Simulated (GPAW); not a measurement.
# P K-edge XANES of P (P2/m), part 2 of 2

Aim: the near-edge shape at the P K edge of P (P2/m), and what the core hole does to it.

GPAW 26.7.0; X-ray absorption from dipole matrix elements to empty bands, plane-wave PAW LDA.

So far. Step 6 (Spectrum with FCH, P atom 1): The scaled spectrum changes by 13 % r.m.s. A shift of +0.4 eV leaves 4 %. The highest intensity below 16 eV goes from 3.3 eV (1.93) to 3.7 eV (1.95). Step 7 (Spectrum with HCH, P atom 1): Against the first run the r.m.s. difference is 22 %. A shift of +0.6 eV leaves 11 %. Another feature, at 5.7 eV (1.88), becomes the highest below 16 eV; the one at 3.3 eV (1.93) is now at 3.8 eV (1.73).

This is not the structure that P takes at ambient pressure and room temperature (space group No. 64); it is a model or a phase of other conditions.

### 8. Reference energy of the supercell

The cell changes for the next run, so it gets a reference energy of its own.

Contents of scf.py:

```python
import numpy as np
from ase import Atoms
from ase.parallel import parprint, paropen
from gpaw import GPAW, PW, FermiDirac, Mixer, MixerDif, setup_paths
from gpaw.test import gen
setup_paths.insert(0, '.')
gen('P', name='nch1s', xcname='LDA', corehole=(1, 0, 0), write_xml=True)
from gpaw.mpi import world
world.barrier()

atoms = Atoms('P8',
    cell=[[0, -4.87707029, 0],
     [2.40437965, 0, 4.8524329],
     [-4.84938822, 2.43853514, 0]],
    scaled_positions=[[0.18735633, 0.74942536, 0.37471267],
     [0.43735633, 0.74942536, 0.87471267],
     [0.68735633, 0.74942536, 0.37471267],
     [0.93735633, 0.74942536, 0.87471267],
     [0.81264367, 0.25057464, 0.62528733],
     [0.06264367, 0.25057464, 0.12528733],
     [0.31264367, 0.25057464, 0.62528733],
     [0.56264367, 0.25057464, 0.12528733]],
    pbc=True)
atoms.calc = calc = GPAW(legacy_gpaw=True, mode=PW(430), xc='LDA', setups={0: 'nch1s'},
    kpts={'size': (4, 4, 4), 'gamma': True}, occupations=FermiDirac(0.1),
    charge=0, mixer=Mixer(0.1, 5, 50), maxiter=150,
    convergence={'density': 0.0001}, txt='scf.txt')
energy = atoms.get_potential_energy() + calc.get_reference_energy()
ef = calc.get_fermi_level()
out = dict(energy=energy, fermi=ef, forces=atoms.get_forces().tolist())
parprint(f'all-electron energy {energy:.4f} eV, Fermi level {ef:.4f} eV')
ev = np.array([[calc.get_eigenvalues(k, s) for k in range(len(calc.get_ibz_k_points()))] for s in range(calc.get_number_of_spins())])
out['homo'], out['lumo'], out['counts'] = ev[ev < ef].max(), ev[ev > ef].min(), sorted(set((ev < ef).sum((0, 2)).tolist()))
out['filled'] = (ev[:, 0] < ef).sum(1).tolist()
import json
with paropen('out.json', 'w') as f:
    json.dump(out, f)
```

Run with:

```
$ OMP_NUM_THREADS=1 mpirun -n 4 gpaw python scf.py
```

Elapsed: 10 s, on 4 MPI ranks of Arm Neoverse V2, shared host; peak memory 0.21 GiB.

Reference energy: -74229.161 eV with the cores included.

### 9. Spectrum with XCH, P atom 1

A smaller cell brings the holes closer; here they are 4.9 Å apart.

Changed against the first core-hole run: supercell atoms from 16 to 8.

Contents of xas.py:

```python
import numpy as np
from ase import Atoms
from ase.parallel import parprint, paropen
from gpaw import GPAW, PW, FermiDirac, Mixer, MixerDif, setup_paths
from gpaw.test import gen
setup_paths.insert(0, '.')
gen('P', name='fch1s', xcname='LDA', corehole=(1, 0, 1), write_xml=True)
from gpaw.mpi import world
world.barrier()

atoms = Atoms('P8',
    cell=[[0, -4.87707029, 0],
     [2.40437965, 0, 4.8524329],
     [-4.84938822, 2.43853514, 0]],
    scaled_positions=[[0.18735633, 0.74942536, 0.37471267],
     [0.43735633, 0.74942536, 0.87471267],
     [0.68735633, 0.74942536, 0.37471267],
     [0.93735633, 0.74942536, 0.87471267],
     [0.81264367, 0.25057464, 0.62528733],
     [0.06264367, 0.25057464, 0.12528733],
     [0.31264367, 0.25057464, 0.62528733],
     [0.56264367, 0.25057464, 0.12528733]],
    pbc=True)
atoms.calc = calc = GPAW(legacy_gpaw=True, mode=PW(430), xc='LDA', setups={0: 'fch1s'},
    kpts={'size': (4, 4, 4), 'gamma': True}, occupations=FermiDirac(0.1),
    charge=-1, mixer=Mixer(0.1, 5, 50), maxiter=150,
    convergence={'density': 0.0001}, txt='scf.txt')
energy = atoms.get_potential_energy() + calc.get_reference_energy()
ef = calc.get_fermi_level()
out = dict(energy=energy, fermi=ef, forces=atoms.get_forces().tolist())
parprint(f'all-electron energy {energy:.4f} eV, Fermi level {ef:.4f} eV')
ev = np.array([[calc.get_eigenvalues(k, s) for k in range(len(calc.get_ibz_k_points()))] for s in range(calc.get_number_of_spins())])
out['homo'], out['lumo'], out['counts'] = ev[ev < ef].max(), ev[ev > ef].min(), sorted(set((ev < ef).sum((0, 2)).tolist()))
out['filled'] = (ev[:, 0] < ef).sum(1).tolist()

from ase.units import Ha
from gpaw.xas import dipole_matrix_elements
nb = int(calc.get_number_of_electrons() / 2) + 71
top, nb = nb, nb + 8 + nb // 12
nscf = calc.fixed_density(kpts={'size': (5, 4, 5), 'gamma': True}, nbands=nb,
    convergence={'bands': top, 'eigenstates': 1e-5}, maxiter=60, txt='nscf.txt')
cell = atoms.cell.array
ops = [cell.T @ U.T @ np.linalg.inv(cell.T) for U in nscf.wfs.kd.symmetry.op_scc]
E = np.arange(-6, 34, 0.1)
fwhm = np.interp(E, [4, 25], [0.9, 3.5])
Y, X, zero, highest = 0, 0, 1e9, 1e9
for spin in range(nscf.get_number_of_spins()):
    wfs = nscf.wfs
    A = dipole_matrix_elements(wfs.setups[0])
    eps = np.zeros((wfs.kd.nibzkpts, nb))
    d = np.zeros((3, A.shape[1], wfs.kd.nibzkpts, nb), complex)
    for kpt in wfs.kpt_u:
        if kpt.s == spin and 0 in kpt.P_ani:
            eps[kpt.k] = kpt.eps_n * Ha
            d[:, :, kpt.k] = (kpt.weight * wfs.nspins / 2) ** 0.5 * np.inner(A, kpt.P_ani[0])
    world.sum(eps)
    world.sum(d)
    T = np.einsum('amkn,bmkn->abkn', d, d.conj()).real
    T = sum(np.einsum('ai,ijkn,bj->abkn', R, T, R) for R in ops) / len(ops)
    empty = eps > ef
    zero, highest = min(zero, eps[empty].min()), min(highest, eps[:, top - 1].min())
    lines = [(eps, T, empty)] if spin == 0 else lines + [(eps, T, empty)]
for eps, T, empty in lines:
    f = np.einsum('aakn->akn', T).reshape(3, -1)
    x = eps.ravel() - zero
    w = np.interp(x, E, fwhm) / 2.35482
    g = np.exp(-0.5 * ((E[:, None] - x) / w) ** 2) / (w * (2 * np.pi) ** 0.5)
    Y = Y + (f * empty.ravel()) @ g.T
    X = X + (f * ~empty.ravel()) @ g.T
out.update(E=E.round(2).tolist(), xas=Y.tolist(), xes=X.tolist(), zero=zero, valid=highest - zero, nk=len(eps), nb=nb)
for i in range(0, len(E), 10):
    parprint(f'{E[i]:7.2f}', *(f'{v:10.3e}' for v in Y[:, i]))
import json
with paropen('out.json', 'w') as f:
    json.dump(out, f)
```

Run with:

```
$ OMP_NUM_THREADS=1 mpirun -n 4 gpaw python xas.py
```

It took 58 s on 4 MPI ranks; peak memory 0.31 GiB; 3.8 min of CPU time.

| E (eV) | first run | this run |
| --- | --- | --- |
| -2.0 | 0.00 | 0.00 |
| -1.0 | 0.01 | 0.00 |
| 0.0 | 0.72 | 0.47 |
| 1.0 | 1.21 | 1.38 |
| 2.0 | 1.48 | 1.47 |
| 3.0 | 1.77 | 1.64 |
| 4.0 | 1.54 | 2.05 |
| 5.0 | 1.87 | 1.84 |
| 6.0 | 1.38 | 1.35 |
| 7.0 | 1.43 | 1.23 |
| 8.0 | 0.95 | 0.82 |
| 9.0 | 0.58 | 0.56 |
| 10.0 | 0.47 | 0.47 |
| 11.0 | 0.56 | 0.53 |
| 12.0 | 0.58 | 0.67 |
| 13.0 | 0.65 | 0.74 |
| 14.0 | 0.74 | 0.74 |
| 15.0 | 0.76 | 0.75 |
| 16.0 | 0.77 | 0.78 |
| 17.0 | 0.72 | 0.73 |
| 18.0 | 0.72 | 0.71 |
| 19.0 | 0.79 | 0.76 |
| 20.0 | 0.80 | 0.79 |
| 21.0 | 0.77 | 0.78 |
| 22.0 | 0.73 | 0.74 |
| 23.0 | 0.66 | 0.67 |
| 24.0 | 0.57 | 0.58 |
| 25.0 | 0.52 | 0.51 |
| 26.0 | 0.52 | 0.50 |

Against the first run the r.m.s. difference is 15 %. The highest intensity below 16 eV goes from 3.3 eV (1.93) to 4.4 eV (2.26).

The photon energy of the zero moves by +0.25 eV.

### 10. Spectrum with XCH, P atom 1

A test of how far the result depends on this setting.

Changed against the first core-hole run: broadening from Gaussian full width 0.9 eV up to 4 eV, rising linearly to 3.5 eV at 25 eV to Gaussian full width 0.5 eV up to 4 eV, rising linearly to 1.5 eV at 25 eV.

Edit xas.py of step 9 so:

```diff
@@ -10,14 +10,22 @@
 
-atoms = Atoms('P8',
-    cell=[[0, -4.87707029, 0],
-     [2.40437965, 0, 4.8524329],
-     [-4.84938822, 2.43853514, 0]],
-    scaled_positions=[[0.18735633, 0.74942536, 0.37471267],
-     [0.43735633, 0.74942536, 0.87471267],
-     [0.68735633, 0.74942536, 0.37471267],
-     [0.93735633, 0.74942536, 0.87471267],
-     [0.81264367, 0.25057464, 0.62528733],
-     [0.06264367, 0.25057464, 0.12528733],
-     [0.31264367, 0.25057464, 0.62528733],
-     [0.56264367, 0.25057464, 0.12528733]],
+atoms = Atoms('P16',
+    cell=[[-4.82907376, 0, -4.8524329],
+     [4.86970269, 0, -4.8524329],
+     [4.84938822, -4.87707029, 0]],
+    scaled_positions=[[0.62528731, 0.62528733, 0],
+     [0.12528731, 0.12528733, 0],
+     [0.37528731, 0.87528733, 0],
+     [0.37528731, 0.87528733, 0.5],
+     [0.62528731, 0.62528733, 0.5],
+     [0.87528731, 0.37528733, 0],
+     [0.12528731, 0.12528733, 0.5],
+     [0.87528731, 0.37528733, 0.5],
+     [0.62471269, 0.12471267, 0],
+     [0.12471269, 0.62471267, 0],
+     [0.37471269, 0.37471267, 0],
+     [0.37471269, 0.37471267, 0.5],
+     [0.62471269, 0.12471267, 0.5],
+     [0.87471269, 0.87471267, 0],
+     [0.12471269, 0.62471267, 0.5],
+     [0.87471269, 0.87471267, 0.5]],
     pbc=True)
@@ -37,5 +45,5 @@
 from gpaw.xas import dipole_matrix_elements
-nb = int(calc.get_number_of_electrons() / 2) + 71
+nb = int(calc.get_number_of_electrons() / 2) + 139
 top, nb = nb, nb + 8 + nb // 12
-nscf = calc.fixed_density(kpts={'size': (5, 4, 5), 'gamma': True}, nbands=nb,
+nscf = calc.fixed_density(kpts={'size': (4, 4, 4), 'gamma': True}, nbands=nb,
     convergence={'bands': top, 'eigenstates': 1e-5}, maxiter=60, txt='nscf.txt')
@@ -44,3 +52,3 @@
 E = np.arange(-6, 34, 0.1)
-fwhm = np.interp(E, [4, 25], [0.9, 3.5])
+fwhm = np.interp(E, [4, 25], [0.5, 1.5])
 Y, X, zero, highest = 0, 0, 1e9, 1e9
```

Wall time 4.9 min (4 MPI ranks); peak memory 0.56 GiB.

| E (eV) | first run | this run |
| --- | --- | --- |
| -2.0 | 0.00 | 0.00 |
| -1.0 | 0.01 | 0.00 |
| 0.0 | 0.72 | 0.73 |
| 1.0 | 1.21 | 0.72 |
| 2.0 | 1.48 | 1.19 |
| 3.0 | 1.77 | 1.84 |
| 4.0 | 1.54 | 1.40 |
| 5.0 | 1.87 | 1.80 |
| 6.0 | 1.38 | 0.98 |
| 7.0 | 1.43 | 1.86 |
| 8.0 | 0.95 | 1.04 |
| 9.0 | 0.58 | 0.59 |
| 10.0 | 0.47 | 0.44 |
| 11.0 | 0.56 | 0.60 |
| 12.0 | 0.58 | 0.48 |
| 13.0 | 0.65 | 0.62 |
| 14.0 | 0.74 | 0.82 |
| 15.0 | 0.76 | 0.65 |
| 16.0 | 0.77 | 0.90 |
| 17.0 | 0.72 | 0.62 |
| 18.0 | 0.72 | 0.67 |
| 19.0 | 0.79 | 0.83 |
| 20.0 | 0.80 | 0.86 |
| 21.0 | 0.77 | 0.69 |
| 22.0 | 0.73 | 0.83 |
| 23.0 | 0.66 | 0.68 |
| 24.0 | 0.57 | 0.54 |
| 25.0 | 0.52 | 0.46 |
| 26.0 | 0.52 | 0.50 |

The scaled spectrum changes by 19 % r.m.s. Another feature, at 1.6 eV (2.67), becomes the highest below 16 eV; the one at 3.3 eV (1.93) is now at 3.2 eV (2.30).

The photon energy of the zero moves by +0.00 eV.

### 11. With and without the hole

Both curves are counted from their own zero, so only the shift of weight within the empty states shows.

| E (eV) | no hole | XCH |
| --- | --- | --- |
| -2.0 | 0.00 | 0.00 |
| -1.0 | 0.01 | 0.01 |
| 0.0 | 0.72 | 0.72 |
| 1.0 | 0.68 | 1.21 |
| 2.0 | 1.04 | 1.48 |
| 3.0 | 1.41 | 1.77 |
| 4.0 | 1.14 | 1.54 |
| 5.0 | 1.70 | 1.87 |
| 6.0 | 1.81 | 1.38 |
| 7.0 | 1.90 | 1.43 |
| 8.0 | 1.44 | 0.95 |
| 9.0 | 0.82 | 0.58 |
| 10.0 | 0.62 | 0.47 |
| 11.0 | 0.55 | 0.56 |
| 12.0 | 0.67 | 0.58 |
| 13.0 | 0.73 | 0.65 |
| 14.0 | 0.81 | 0.74 |
| 15.0 | 0.78 | 0.76 |
| 16.0 | 0.78 | 0.77 |
| 17.0 | 0.72 | 0.72 |
| 18.0 | 0.72 | 0.72 |
| 19.0 | 0.81 | 0.79 |
| 20.0 | 0.84 | 0.80 |
| 21.0 | 0.81 | 0.77 |
| 22.0 | 0.81 | 0.73 |
| 23.0 | 0.77 | 0.66 |
| 24.0 | 0.65 | 0.57 |
| 25.0 | 0.55 | 0.52 |
| 26.0 | 0.54 | 0.52 |

With each curve scaled to its own mean, the area from −2 to 6 eV with the hole is 9.5 against 7.5, and the centre of weight from −1 to 20 eV moves by -0.6 eV: the hole pulls the absorber's empty states down.

### 12. What came out

| Quantity | Value |
| --- | --- |
| absorber and edge | P K, atom 1 of the ground-state input (counted from 1) |
| surroundings | 3 P at 2.42 Å and 3 P at 2.43 Å (octahedral, site symmetry m) |
| highest intensity below 16 eV | 3.3 eV above the zero, height 1.93 |
| photon energy of the zero, with the added terms | 2131.4 eV (raw 2147.2 eV; LDA puts this hole about 8 eV below PBE, itself good to a few eV) |

In words: The P K edge of atom 1, with 3 P at 2.42 Å and 3 P at 2.43 Å (octahedral, site symmetry m), has its highest intensity of the first 16 eV at 3.3 eV above the zero, near 2135 eV in photon energy (LDA puts this hole about 8 eV below PBE, itself good to a few eV), 1.9 times the mean level of the first 20 eV (Gaussian full width 0.9 eV up to 4 eV, rising linearly to 3.5 eV at 25 eV). With each curve scaled to its own mean, the area from −2 to 6 eV with the hole is 9.5 against 7.5, and the centre of weight from −1 to 20 eV moves by -0.6 eV: the hole pulls the absorber's empty states down. Changing the core hole to FCH alters the shape by 13 % r.m.s., a modest effect on the whole. Changing the core hole from full to half alters the shape by 22 % r.m.s., a modest effect on the whole, though the highest intensity moves to 5.7 eV. Changing the supercell atoms from 16 to 8 alters the shape by 15 % r.m.s., a modest effect on the whole. Changing the broadening from Gaussian full width 0.9 eV up to 4 eV, rising linearly to 3.5 eV at 25 eV to Gaussian full width 0.5 eV up to 4 eV, rising linearly to 1.5 eV at 25 eV alters the shape by 19 % r.m.s., a modest effect on the whole, though the highest intensity moves to 1.6 eV. The unit cell's mesh shows no gap over 0.35 eV. That is right for a metallic compound; for a small-gap or correlated insulator it would be the fault of the functional or of the assumed magnetic order, and the hole would be screened too well. The mesh is coarse (0.32 Å⁻¹ between points), so small maxima may be mesh ripples. The structure is a computed Materials Project entry and may be a hypothetical form.

[Logs are printed without paths, hosts, clocks, repeated set-up lines and the standing remarks that a program may print on its own settings, such as how far it seeks lower states.]

[Hosts, paths, dates, database ids (printed as entryN), source tags and the programs' standing remarks are cut or masked in the printed files.]

[Lists of maxima count a maximum above −3 eV only where it reaches 4 % of the highest in the window and stands out from its surroundings by 2 % of it (1.5 % where it reaches 55 %); shoulders and weaker maxima are passed over, and of the rest the first, up to two pre-edge ones and the few strongest are named.]
